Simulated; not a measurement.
**Angle-resolved view of monolayer Sr2CoBr2O2**

The cell holds 7 atoms: 2 Br, 2 Sr, 1 Co and 2 O. Its edges and angles: a = 4.103 Å, b = 4.103 Å, c = 20.991 Å, α = 90.0°, β = 90.0°, γ = 90.0°. It derives from Sr2CoBr2O2. How the cell was made: sheets cut from a layered crystal; 1 sheet.; then relaxed. Regions: L1, 1 atom (1 Br); L2, 1 atom (1 Sr); L3, 3 atoms (2 O and 1 Co); rest, 2 atoms (1 Sr and 1 Br). Vacuum lies along c.

```xyz
7
Lattice="4.1026 0.0000 0.0000 0.0000 4.1026 0.0000 0.0000 0.0000 20.9910" Properties=species:S:1:pos:R:3
Br    2.0513    2.0513   13.2558
Sr    0.0000    0.0000   12.0429
Co    2.0513    2.0513   10.4955
O     2.0513    0.0000   10.4955
O     0.0000    2.0513   10.4955
Sr    0.0000    0.0000    8.9481
Br    2.0513    2.0513    7.7352
```

```
method                                                                        : DFT, LDA+U, plane-wave PAW, default files, scalar-relativistic
program                                                                       : unnamed code
settings of one run                                                           : cutoff 420 eV, 6×6×1 k-mesh, Fermi-Dirac occupations, smearing width 0.02 eV, collinear spin, photon energies (21.2, 100, 1486.7, 8047.8, 9251.7) eV, gaussian fwhm 0.2 eV, lorentzian fwhm at zero 0.1 eV, lorentzian slope 0.03 eV per eV, sample temperature 20 K, light unpolarised, analyser angle 45 deg from the beam (unpolarised) or the polarisation (linear), emission gaussian fwhm 0.3 eV, emission angle 30 deg from the normal, DOS method Gaussian, spectral half width 0.05 eV, supercell matrix ([1, 0, 0], [0, 1, 0], [0, 0, 1]), primitive lattice ([4.102576, 0.0, 0.0], [0.0, 4.102576, 0.0], [0.0, 0.0, 20.990957]) Å, paw, starting moments 0 0 2 0 0 0 0 μB
cost                                                                          : 4 runs, 7.4 min in all on 4 threads of Intel Xeon Platinum 8488C (Sapphire Rapids), shared host (the runs of this entry)
notes                                                                         : The run is spin-polarised, with a total moment of 2.94 μB a cell (absolute 2.99). The program’s warnings: filled band counts differ across k points, gradients without spin orbit and xc potential rough in thin density. At 1486.7 eV the valence spectrum has its highest listed peaks within 13 eV at 2.6 eV (Br 4p), 4.0 eV (Br 4p), 4.3 eV (Br 4p) and 5.6 eV (mixed, Br 4p leading), and the deeper Sr 4p line at 16.9 eV is higher still (without the spin–orbit splitting that a measurement shows). The metal moments are parallel here, while many such compounds order antiferromagnetically, which changes gaps and band edges.
work function                                                                 : 4.11 eV
Co 3d centre of the filled part above −10 eV, from the plotted curve, layer 3 : -4.22 eV
```

The Fermi level of monolayer Sr2CoBr2O2 lies 4.11 eV below the vacuum. At 21.2 eV the valence spectrum has its highest listed peaks within 10.8 eV at 2.6 eV (O 2p), 4.0 eV (Br 4p), 4.4 eV (Br 4p) and 5.5 eV (mixed, Br 4p leading).

[Logs are printed without paths, hosts, clocks, repeated set-up lines and the standing remarks that a program may print on its own settings, such as how far it seeks lower states.]

[Hosts, paths, dates, database ids (printed as entryN), source tags and the programs' standing remarks are cut or masked in the printed files.]

[Maps of the electrostatic potential energy from the program leave out the sawtooth potential of an applied field or a dipole correction, so their vacuum need not be flat; work functions include it.]
